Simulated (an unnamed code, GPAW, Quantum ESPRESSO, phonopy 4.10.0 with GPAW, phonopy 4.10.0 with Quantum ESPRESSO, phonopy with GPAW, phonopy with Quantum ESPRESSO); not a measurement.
**WC (Qusongite): what a setting does to phonons from forces**

Aim: how the phonons of WC (Qusongite) from displaced cells move with one setting.

Method: DFT LDA, scalar-relativistic, plane waves, JTH PAW pseudopotentials (first level), in Quantum ESPRESSO 7.5.

This is a report of a sequence of runs, with most program output left out.

## Step 1: The starting structure

Symmetry: P-6m2, No. 187, hexagonal system. The conventional cell has a = 2.907 Å, b = 2.907 Å, c = 2.837 Å, α = 90.00°, β = 90.00°, γ = 120.00°. Nearest to W lie 6 C at 2.20 Å. Nearest to C lie 6 W at 2.20 Å. Farther neighbours are not listed.

As a file:

```cif
data_structure
_symmetry_space_group_name_H-M 'P 1'
_symmetry_Int_Tables_number 1
_cell_length_a 2.9065
_cell_length_b 2.9065
_cell_length_c 2.8366
_cell_angle_alpha 90.000
_cell_angle_beta 90.000
_cell_angle_gamma 120.000
_cell_volume 20.75
loop_
_atom_site_label
_atom_site_type_symbol
_atom_site_fract_x
_atom_site_fract_y
_atom_site_fract_z
_atom_site_occupancy
W1 W 0.00000 0.00000 0.00000 1
C2 C 0.66667 0.33333 0.50000 1
```

## Step 2: A probe with smearing

A cheap run with smearing and empty bands tells whether the crystal has a gap, which sets the smearing width and the k meshes later on.

This step: DFT LDA, scalar-relativistic, plane waves, PAW; PAW set soft_1 (unnamed code).

Input file input.yaml:

```yaml
crystal:
  lattice:
    - [2.9065, 0.0, 0.0]
    - [-1.45325, 2.5171028361, 0.0]
    - [0.0, 0.0, 2.8366]
  atoms:
    - { symbol: W, position: [0.0, 0.0, 0.0] }
    - { symbol: C, position: [0.6666666667, 0.3333333333, 0.5] }
kpoints:
  mp_grid: { grid: [9, 9, 6] }
hamiltonian:
  xc: lda
  pseudopotentials: { kind: paw, paw: { folder: soft_1 }, xc_functional: pbe }
scf:
  occupations: { method: gaussian, width: 0.1 }
output:
  forces: true
  stress: true
  eigenvalues: true
```

Run with:

```console
dft run input.yaml --threads 4 --pin off --max-ram 9216MiB --backend cpu --events-out ev --progress --plain --runs-dir out
```

The job ended after 3.2 s (4 threads of Intel Xeon at 2.50GHz (Skylake/Cascade Lake), shared host; peak memory 0.3 GiB; 3.6 s of CPU time).

Worked out from the results:

```yaml
pressure: -9.566 GPa
volume_per_atom: 10.38 Å³
gap_on_the_k_mesh: 0 eV
```

No gap opens on this mesh, so smearing is kept; the start stands at -9.6 GPa.

## Step 3: The level's own cell, Quantum ESPRESSO LDA

A level has its own equilibrium cell, which is sought here; levels that aren't relaxed below take the first one's cell. Plane waves with JTH PAW potentials: the basis doesn't move with the atoms and converges with the cutoff.

This step: DFT LDA, scalar-relativistic, plane waves, JTH PAW pseudopotentials (Quantum ESPRESSO 7.5).

Input file relax.py:

```python
import os
import numpy as np
from ase.io import read, write
from ase.calculators.espresso import Espresso, EspressoProfile
from ase.constraints import FixSymmetry
from ase.optimize import BFGS
from ase.filters import FrechetCellFilter

def calculator(label):
    return Espresso(profile=EspressoProfile(command='mpirun -n 4 pw.x -nk 4', pseudo_dir=os.path.abspath('pseudo')), directory=label,
                    pseudopotentials={'W': 'W.upf', 'C': 'C.upf'}, kpts=(18, 18, 14),
                    input_data=dict(ecutwfc=68.0, ecutrho=340.0, occupations='smearing', smearing='fd', degauss=0.00735, conv_thr=1e-10,
                                    mixing_beta=0.7, electron_maxstep=200, tprnfor=True, tstress=True))

atoms = read('POSCAR')
atoms.set_constraint(FixSymmetry(atoms, symprec=1e-3))
atoms.calc = calculator('relax')
opt = BFGS(FrechetCellFilter(atoms), trajectory='relax.traj')
if not opt.run(fmax=0.002, steps=80):
    raise RuntimeError('relaxation not converged')
print('cell', atoms.cell.cellpar().round(4), 'volume per atom', round(atoms.get_volume() / len(atoms), 4))
```

Input file POSCAR:

```
W  C 
 1.0000000000000000
     2.9064999999999999    0.0000000000000000    0.0000000000000000
    -1.4532499999999999    2.5171028360999999    0.0000000000000000
     0.0000000000000000    0.0000000000000000    2.8365999999999998
 W   C  
   1   1
Direct
  0.0000000000000000  0.0000000000000000  0.0000000000000000
  0.6666666667000000  0.3333333333000000  0.5000000000000000
```

Run with:

```console
python relax.py
```

The steps of the relaxation:

| step | energy less that of the first step (eV) | volume (Å³) |
| --- | --- | --- |
| 1 | 0.0000 | 20.75 |
| 2 | -0.0123 | 20.47 |
| 3 | -0.0151 | 20.26 |
| 4 | -0.0151 | 20.26 |
| 5 | -0.0151 | 20.26 |
| 6 | -0.0151 | 20.26 |

| conventional cell, symmetrised | before | after | change |
| --- | --- | --- | --- |
| a (Å) | 2.907 | 2.884 | -0.8 % |
| b (Å) | 2.907 | 2.884 | -0.8 % |
| c (Å) | 2.837 | 2.812 | -0.9 % |
| volume (Å³/atom) | 10.38 | 10.13 | -2.4 % |

The relaxed structure:

```xyz
2
Lattice="2.8843 0.0000 0.0000 -1.4422 2.4979 0.0000 0.0000 0.0000 2.8120" Properties=species:S:1:pos:R:3 pbc="T T T"
W     0.0000    0.0000    0.0000
C     1.4422    0.8326    1.4060
```

Worked out from the results:

```
volume per atom : 10.13 Å³
```

The cutoff is raised for this step, since the stress converges more slowly than the forces and a low one would shrink the cell.

## Step 4: Displaced cells, Quantum ESPRESSO LDA (own cell)

At the zone centre all cells move alike, so single atoms of the unit cell are moved, by 0.02 Å along the few directions that symmetry leaves unlike. A plane-wave run of another program serves as the yardstick of the series.

Input file forces.py:

```python
import os
import numpy as np
from ase.io import read, write
from ase.calculators.espresso import Espresso, EspressoProfile
from glob import glob

def calculator(label):
    return Espresso(profile=EspressoProfile(command='mpirun -n 4 pw.x -nk 4', pseudo_dir=os.path.abspath('pseudo')), directory=label,
                    pseudopotentials={'W': 'W.upf', 'C': 'C.upf'}, kpts=(18, 18, 14),
                    input_data=dict(ecutwfc=50.0, ecutrho=250.0, occupations='smearing', smearing='fd', degauss=0.00735, conv_thr=1e-10,
                                    mixing_beta=0.7, electron_maxstep=200, tprnfor=True, tstress=False))

forces = []
for name in sorted(glob('POSCAR-*')):
    atoms = read(name, format='vasp')
    atoms.calc = calculator(name.replace('POSCAR', 'disp'))
    forces.append(atoms.get_forces())
    print(name, 'energy', round(atoms.get_potential_energy(), 6), 'eV  largest force', round(float(abs(forces[-1]).max()), 5), 'eV/A', flush=True)
np.save('forces.npy', np.array(forces))
```

Input file POSCAR:

```
W  C 
 1.0000000000000000
     2.8843204351873668    0.0000000000000000    0.0000000000000000
    -1.4421602175936834    2.4978947695268472    0.0000000000000000
     0.0000000000000000    0.0000000000000000    2.8120297999999999
 W   C  
   1   1
Direct
  0.0000000000000000  0.0000000000000000  0.0000000000000000
  0.6666666666666666  0.3333333333333333  0.4999999999999999
```

Input file displace.py:

```python
import phonopy
from phonopy.interface.calculator import read_crystal_structure, write_supercells_with_displacements

cell, info = read_crystal_structure('POSCAR', interface_mode='vasp')
ph = phonopy.Phonopy(cell, supercell_matrix=[1, 1, 1], primitive_matrix='P')
ph.generate_displacements(distance=0.02)
write_supercells_with_displacements('vasp', ph.supercell, ph.supercells_with_displacements)
ph.save('phonopy_disp.yaml')
print(len(ph.supercells_with_displacements), 'displaced supercells of', len(ph.supercell), 'atoms')
```

Run with:

```console
python displace.py
python forces.py
```

The largest force component is 0.24 eV/Å. The forces are taken at 50 Ry, well under the cutoff of the relaxation, so they carry a larger basis error.

## Step 5: From forces to phonons, Quantum ESPRESSO LDA (own cell)

Forces over shifts give the constants, symmetry fills in the rest, and the drift of the forces is removed so that the acoustic modes vanish at Γ.

Input file phonons.py:

```python
import numpy as np
import phonopy

ph = phonopy.load('phonopy_disp.yaml', produce_fc=False, is_nac=False)
f = np.load('forces.npy')
ph.forces = f - f.mean(axis=1, keepdims=True)
ph.produce_force_constants()
ph.symmetrize_force_constants()
ph.run_qpoints([[0, 0, 0]])
print('THz', np.round(ph.qpoints.frequencies[0], 3))
ph.set_irreps([0, 0, 0], degeneracy_tolerance=0.05)
ph.show_irreps()
```

Run with:

```console
python phonons.py
```

Worked out from the results:

| Property | Result |
| --- | --- |
| highest optical zone-centre mode (no LO-TO term) | 630.8 cm⁻¹ |
| lowest optical zone-centre mode | 600 cm⁻¹ |

No LO-TO term; unit eigenvectors of the mass-weighted matrix. Modes at Γ, with each element's share of the kinetic energy:

| mode | frequency (cm⁻¹) | W % | C % |
| --- | --- | --- | --- |
| 1 | 0.0 | 94 | 6 |
| 2 | 0.0 | 94 | 6 |
| 3 | 0.0 | 94 | 6 |
| 4 | 600.0 | 6 | 94 |
| 5 | 630.8 | 6 | 94 |
| 6 | 630.8 | 6 | 94 |

Displacements in mode 4 (600.0 cm⁻¹), the largest set to 1:
```
W1   0.00  0.00 -0.07
C2   0.00  0.00  1.00
```

Displacements in mode 6 (630.8 cm⁻¹), the largest set to 1:
```
W1   0.00 -0.07  0.00
C2   0.00  1.00  0.00
```

The lowest optical mode at Γ lies at 600 cm⁻¹.

## Step 6: Forces on displaced atoms, k mesh 24×24×19

Forces are sums over the zone, so the k mesh is scanned at a fixed cell. Plane waves don't move with the atoms and converge with the cutoff; the PAW setups add fixed atomic parts.

This step: DFT LDA, scalar-relativistic, plane waves, GPAW PAW setups (GPAW 26.7.0).

Input file forces.py:

```python
import os
import numpy as np
from ase.io import read, write
from gpaw import GPAW, PW, FermiDirac
from glob import glob
from ase.parallel import parprint, world

def calculator(label):
    return GPAW(mode=PW(650), xc='LDA', kpts={'size': (24, 24, 19), 'gamma': True}, occupations=FermiDirac(0.1),
                convergence={'forces': 1e-4, 'density': 1e-7}, maxiter=200, txt=label + '.txt')

forces = []
for name in sorted(glob('POSCAR-*')):
    atoms = read(name, format='vasp')
    atoms.calc = calculator(name.replace('POSCAR', 'disp'))
    forces.append(atoms.get_forces())
    parprint(name, 'energy', round(atoms.get_potential_energy(), 6), 'eV  largest force', round(float(abs(forces[-1]).max()), 5), 'eV/A', flush=True)
if world.rank == 0:
    np.save('forces.npy', np.array(forces))
```

POSCAR is that of step 4.

displace.py is that of step 4.

Run with:

```console
python displace.py
mpirun -n 4 gpaw python forces.py
```

The largest force component is 0.23 eV/Å.

## Step 7: From forces to phonons, k mesh 24×24×19

phonons.py is that of step 5.

Run with:

```console
python phonons.py
```

The highest optical mode goes from 631 cm⁻¹ in the first run to 628 cm⁻¹ in the same cell.

## Step 8: Side by side: Quantum ESPRESSO LDA JTH PAW 50 (own cell) and GPAW LDA 650, k 24x24x19

Modes are matched by rank at each shared wavevector, so modes of unlike symmetry can be paired where their order differs.

Numbers from this step:

| Quantity | Value |
| --- | --- |
| root-mean-square difference | 5.08 cm⁻¹ |
| largest difference | 7.62 cm⁻¹ |

Mode numbers are those of the first run; the acoustic modes at Γ are left out. Frequencies side by side, by row:

| q (reciprocal lattice) | mode | Quantum ESPRESSO LDA JTH PAW 50 (own cell) (cm⁻¹) | GPAW LDA 650, k 24x24x19 (cm⁻¹) |
| --- | --- | --- | --- |
| 0 0 0 | 4 | 600 | 592.4 |
| 0 0 0 | 5 | 630.8 | 627.7 |
| 0 0 0 | 6 | 630.8 | 627.7 |

The largest difference on the solved modes is 7.6 cm⁻¹, 1.2 % of the first level's highest frequency, between 600 and 592 cm⁻¹ as paired by rank.

## Step 9: Displaced cells, k mesh 6×6×5

Changes to forces.py since step 6:

```diff
@@ -8,3 +8,3 @@
 def calculator(label):
-    return GPAW(mode=PW(650), xc='LDA', kpts={'size': (24, 24, 19), 'gamma': True}, occupations=FermiDirac(0.1),
+    return GPAW(mode=PW(650), xc='LDA', kpts={'size': (6, 6, 5), 'gamma': True}, occupations=FermiDirac(0.1),
                 convergence={'forces': 1e-4, 'density': 1e-7}, maxiter=200, txt=label + '.txt')
```

POSCAR is that of step 6.

displace.py is that of step 6.

Run with:

```console
python displace.py
mpirun -n 4 gpaw python forces.py
```

The largest force component is 0.24 eV/Å.

## Step 10: Force constants by phonopy, k mesh 6×6×5

phonons.py is that of step 7.

Run with:

```console
python phonons.py
```

The highest optical mode goes from 631 cm⁻¹ in the first run to 634 cm⁻¹ in the same cell.

## Step 11: Side by side: Quantum ESPRESSO LDA JTH PAW 50 (own cell) and GPAW LDA 650, k 6x6x5

Modes are paired by rank here, not by symmetry.

Numbers from this step:

- root-mean-square difference: 14.98 cm⁻¹
- largest difference: 25.43 cm⁻¹

Mode numbers are those of the first run; the acoustic modes at Γ are left out. Frequencies side by side, by row:

| q (reciprocal lattice) | mode | Quantum ESPRESSO LDA JTH PAW 50 (own cell) (cm⁻¹) | GPAW LDA 650, k 6x6x5 (cm⁻¹) |
| --- | --- | --- | --- |
| 0 0 0 | 4 | 600 | 574.6 |
| 0 0 0 | 5 | 630.8 | 634.5 |
| 0 0 0 | 6 | 630.8 | 634.5 |

The largest difference on the solved modes is 25.4 cm⁻¹, 4.0 % of the first level's highest frequency, between 600 and 575 cm⁻¹ as paired by rank.

## Step 12: Forces on displaced atoms, k mesh 9×9×7

Changes to forces.py since step 9:

```diff
@@ -8,3 +8,3 @@
 def calculator(label):
-    return GPAW(mode=PW(650), xc='LDA', kpts={'size': (6, 6, 5), 'gamma': True}, occupations=FermiDirac(0.1),
+    return GPAW(mode=PW(650), xc='LDA', kpts={'size': (9, 9, 7), 'gamma': True}, occupations=FermiDirac(0.1),
                 convergence={'forces': 1e-4, 'density': 1e-7}, maxiter=200, txt=label + '.txt')
```

POSCAR is that of step 9.

displace.py is that of step 9.

Run with:

```console
python displace.py
mpirun -n 4 gpaw python forces.py
```

The largest force component is 0.23 eV/Å.

## Step 13: Force constants by phonopy, k mesh 9×9×7

phonons.py is that of step 10.

Run with:

```console
python phonons.py
```

The highest optical mode goes from 631 cm⁻¹ in the first run to 621 cm⁻¹ in the same cell.

## Step 14: Side by side: Quantum ESPRESSO LDA JTH PAW 50 (own cell) and GPAW LDA 650, k 9x9x7

Worked out from the results:

```yaml
root_mean_square_difference: 11.91 cm⁻¹
largest_difference: 15.09 cm⁻¹
```

Mode numbers are those of the first run; the acoustic modes at Γ are left out. Frequencies side by side, by row:

| q (reciprocal lattice) | mode | Quantum ESPRESSO LDA JTH PAW 50 (own cell) (cm⁻¹) | GPAW LDA 650, k 9x9x7 (cm⁻¹) |
| --- | --- | --- | --- |
| 0 0 0 | 4 | 600 | 584.9 |
| 0 0 0 | 5 | 630.8 | 620.8 |
| 0 0 0 | 6 | 630.8 | 620.8 |

The largest difference on the solved modes is 15.1 cm⁻¹, 2.4 % of the first level's highest frequency, between 600 and 585 cm⁻¹ as paired by rank.

## Step 15: Displaced cells, k mesh 14×14×10

Changes to forces.py since step 12:

```diff
@@ -8,3 +8,3 @@
 def calculator(label):
-    return GPAW(mode=PW(650), xc='LDA', kpts={'size': (9, 9, 7), 'gamma': True}, occupations=FermiDirac(0.1),
+    return GPAW(mode=PW(650), xc='LDA', kpts={'size': (14, 14, 10), 'gamma': True}, occupations=FermiDirac(0.1),
                 convergence={'forces': 1e-4, 'density': 1e-7}, maxiter=200, txt=label + '.txt')
```

POSCAR is that of step 12.

displace.py is that of step 12.

Run with:

```console
python displace.py
mpirun -n 4 gpaw python forces.py
```

The largest force component is 0.23 eV/Å.

## Step 16: Force constants by phonopy, k mesh 14×14×10

phonons.py is that of step 13.

Run with:

```console
python phonons.py
```

The highest optical mode goes from 631 cm⁻¹ in the first run to 624 cm⁻¹ in the same cell.

## Step 17: The two compared: Quantum ESPRESSO LDA JTH PAW 50 (own cell) and GPAW LDA 650, k 14x14x10

Worked out from the results:

| Property | Result |
| --- | --- |
| root-mean-square difference | 6.28 cm⁻¹ |
| largest difference | 7.18 cm⁻¹ |

Mode numbers are those of the first run; the acoustic modes at Γ are left out. Frequencies side by side, by row:

| q (reciprocal lattice) | mode | Quantum ESPRESSO LDA JTH PAW 50 (own cell) (cm⁻¹) | GPAW LDA 650, k 14x14x10 (cm⁻¹) |
| --- | --- | --- | --- |
| 0 0 0 | 4 | 600 | 596.1 |
| 0 0 0 | 5 | 630.8 | 623.6 |
| 0 0 0 | 6 | 630.8 | 623.6 |

The largest difference on the solved modes is 7.2 cm⁻¹, 1.1 % of the first level's highest frequency, between 631 and 624 cm⁻¹ as paired by rank.

## Step 18: Displaced cells, k mesh 18×18×14

Changes to forces.py since step 15:

```diff
@@ -8,3 +8,3 @@
 def calculator(label):
-    return GPAW(mode=PW(650), xc='LDA', kpts={'size': (14, 14, 10), 'gamma': True}, occupations=FermiDirac(0.1),
+    return GPAW(mode=PW(650), xc='LDA', kpts={'size': (18, 18, 14), 'gamma': True}, occupations=FermiDirac(0.1),
                 convergence={'forces': 1e-4, 'density': 1e-7}, maxiter=200, txt=label + '.txt')
```

POSCAR is that of step 15.

displace.py is that of step 15.

Run with:

```console
python displace.py
mpirun -n 4 gpaw python forces.py
```

The largest force component is 0.23 eV/Å.

## Step 19: From forces to phonons, k mesh 18×18×14

phonons.py is that of step 16.

Run with:

```console
python phonons.py
```

The highest optical mode goes from 631 cm⁻¹ in the first run to 627 cm⁻¹ in the same cell.

## Step 20: Side by side: Quantum ESPRESSO LDA JTH PAW 50 (own cell) and GPAW LDA 650, k 18x18x14

Numbers from this step:

* root-mean-square difference: 4.78 cm⁻¹
* largest difference: 6.39 cm⁻¹

Mode numbers are those of the first run; the acoustic modes at Γ are left out. Frequencies side by side, by row:

| q (reciprocal lattice) | mode | Quantum ESPRESSO LDA JTH PAW 50 (own cell) (cm⁻¹) | GPAW LDA 650, k 18x18x14 (cm⁻¹) |
| --- | --- | --- | --- |
| 0 0 0 | 4 | 600 | 593.6 |
| 0 0 0 | 5 | 630.8 | 627.1 |
| 0 0 0 | 6 | 630.8 | 627.1 |

The largest difference on the solved modes is 6.4 cm⁻¹, 1.0 % of the first level's highest frequency, between 600 and 594 cm⁻¹ as paired by rank.

## Step 21: All levels side by side

Results are set side by side.

Optical modes at the zone centre, no LO-TO term. Levels:

| level | volume (Å³/atom) | highest (cm⁻¹) | median (cm⁻¹) | lowest optical (cm⁻¹) | imaginary modes |
| --- | --- | --- | --- | --- | --- |
| Quantum ESPRESSO LDA JTH PAW 50 (own cell) | 10.13 | 630.8 | 630.8 | 600 | 0 |
| GPAW LDA 650, k 24x24x19 | 10.13 | 627.7 | 627.7 | 592.4 | 0 |
| GPAW LDA 650, k 6x6x5 | 10.13 | 634.5 | 634.5 | 574.6 | 0 |
| GPAW LDA 650, k 9x9x7 | 10.13 | 620.8 | 620.8 | 584.9 | 0 |
| GPAW LDA 650, k 14x14x10 | 10.13 | 623.6 | 623.6 | 596.1 | 0 |
| GPAW LDA 650, k 18x18x14 | 10.13 | 627.1 | 627.1 | 593.6 | 0 |

The highest mode spans 620.8 to 634.5 cm⁻¹ over the rows.

## Step 22: Results

* space group after relaxation: P-6m2
* highest and lowest optical mode, Quantum ESPRESSO LDA JTH PAW 50 (own cell): 631 and 600 cm⁻¹
* highest and lowest optical mode, GPAW LDA 650, k 24x24x19: 628 and 592 cm⁻¹
* highest and lowest optical mode, GPAW LDA 650, k 6x6x5: 634 and 575 cm⁻¹
* highest and lowest optical mode, GPAW LDA 650, k 9x9x7: 621 and 585 cm⁻¹
* highest and lowest optical mode, GPAW LDA 650, k 14x14x10: 624 and 596 cm⁻¹
* highest and lowest optical mode, GPAW LDA 650, k 18x18x14: 627 and 594 cm⁻¹
* highest optical zone-centre mode (no LO-TO term) (first level): 630.8 cm⁻¹

In words: Beside k 24x24x19, k 14x14x10 and k 18x18x14 hold all modes within the tolerance of 6 cm⁻¹, while k 6x6x5 moves one by 17.8 cm⁻¹. Against the plane-wave reference k 24x24x19 misses by 0.81 % of its highest frequency (root mean square), an offset that the series doesn't resolve (program, basis, potentials). With Quantum ESPRESSO LDA the optical modes of WC (Qusongite) at the zone centre run from 600 to 631 cm⁻¹, so it is stable at Γ. No row of the table has an imaginary mode at the zone centre; other wavevectors were not solved. All members share one cell. These are harmonic frequencies at zero temperature: anharmonic shifts and linewidths and thermal expansion are left out. Spin-orbit coupling is left out, which can matter for the heavy elements here. In a metal the frequencies hang on the k mesh and the smearing, most of all near Kohn anomalies. The unnamed code's run uses PAW files made for PBE under another functional. The electrons are smeared by 0.1 eV in the forces, which acts like an electron temperature; in a metal or semimetal, modes can move by several per cent with it and with the k mesh.

[Host names and launcher messages were left out of these logs when they were recorded.]

[Logs are printed without paths, hosts, clocks, repeated set-up lines and the standing remarks that a program may print on its own settings, such as how far it seeks lower states.]

[Hosts, paths, dates, database ids (printed as entryN), source tags and the programs' standing remarks are cut or masked in the printed files.]
